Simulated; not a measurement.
KF (Carobbiite), space group Fm-3m: Im ε against photon energy.

Method: DFT, PBE, plane-wave PAW, default files, scalar-relativistic, independent-particle optical response without local fields. Run with response mesh 12×12×12, line width 0.1 eV, cutoff 420 eV, fixed occupations. Excitons and phonon-assisted transitions are missing, and so are local fields; PBE gaps are as a rule too small, which pulls the onset down and ε∞ up.

The Im ε, any direction has structure finer than the step of the table below, so its rows give means over 0.5 eV, whole bins alone (the curve runs from 0 to 22 eV). Peaks (eV: height): 10.40: 2.06, 11.80: 1.67, 13.55: 1.42, 15.05: 1.10, 18.80: 3.30, 21.30: 4.74.

Table of Im ε, any direction by photon energy; means over each step:

photon energy (eV), Im ε, any direction and a bar:
```
      5.5       0.00 
      6.0       0.02 
      6.5       0.27 ###
      7.0       0.41 ####
      7.5       0.49 #####
      8.0       0.56 ######
      8.5       0.87 #########
      9.0       1.14 ###########
      9.5       1.38 ##############
     10.0       1.61 ################
     10.5       1.67 #################
     11.0       0.50 #####
     11.5       1.22 ############
     12.0       1.25 ############
     12.5       0.79 ########
     13.0       1.01 ##########
     13.5       1.20 ############
     14.0       0.74 #######
     14.5       0.24 ##
     15.0       0.73 #######
     15.5       0.57 ######
     16.0       0.76 #######
     16.5       0.44 ####
     17.0       0.41 ####
     17.5       0.47 #####
     18.0       1.13 ###########
     18.5       2.49 #########################
     19.0       2.63 ##########################
     19.5       2.14 #####################
     20.0       0.98 ##########
     20.5       0.91 #########
     21.0       2.81 ############################
     21.5       3.03 ##############################
```

Q: What does this show?

Light drives vertical transitions, so the absorption sets in only above the least direct gap, 6.18 eV, apart from the broadening. Distinct peaks of the Im ε, any direction stand at 10.40, 11.80, 13.55, 18.80 and 21.30 eV; the one at 21.3 eV is strongest. It passes 3 % of its top at 6.3 eV.

Measured cost: 3.2 s on 4 threads of Arm Neoverse V2, shared host (SCF and optical response, PBE, KF, 2 atoms, k-mesh 7×7×7, cutoff 420 eV, dense mesh 12×12×12).

[Logs are printed without paths, hosts, clocks, repeated set-up lines and the standing remarks that a program may print on its own settings, such as how far it seeks lower states.]

[Hosts, paths, dates, database ids (printed as entryN), source tags and the programs' standing remarks are cut or masked in the printed files.]
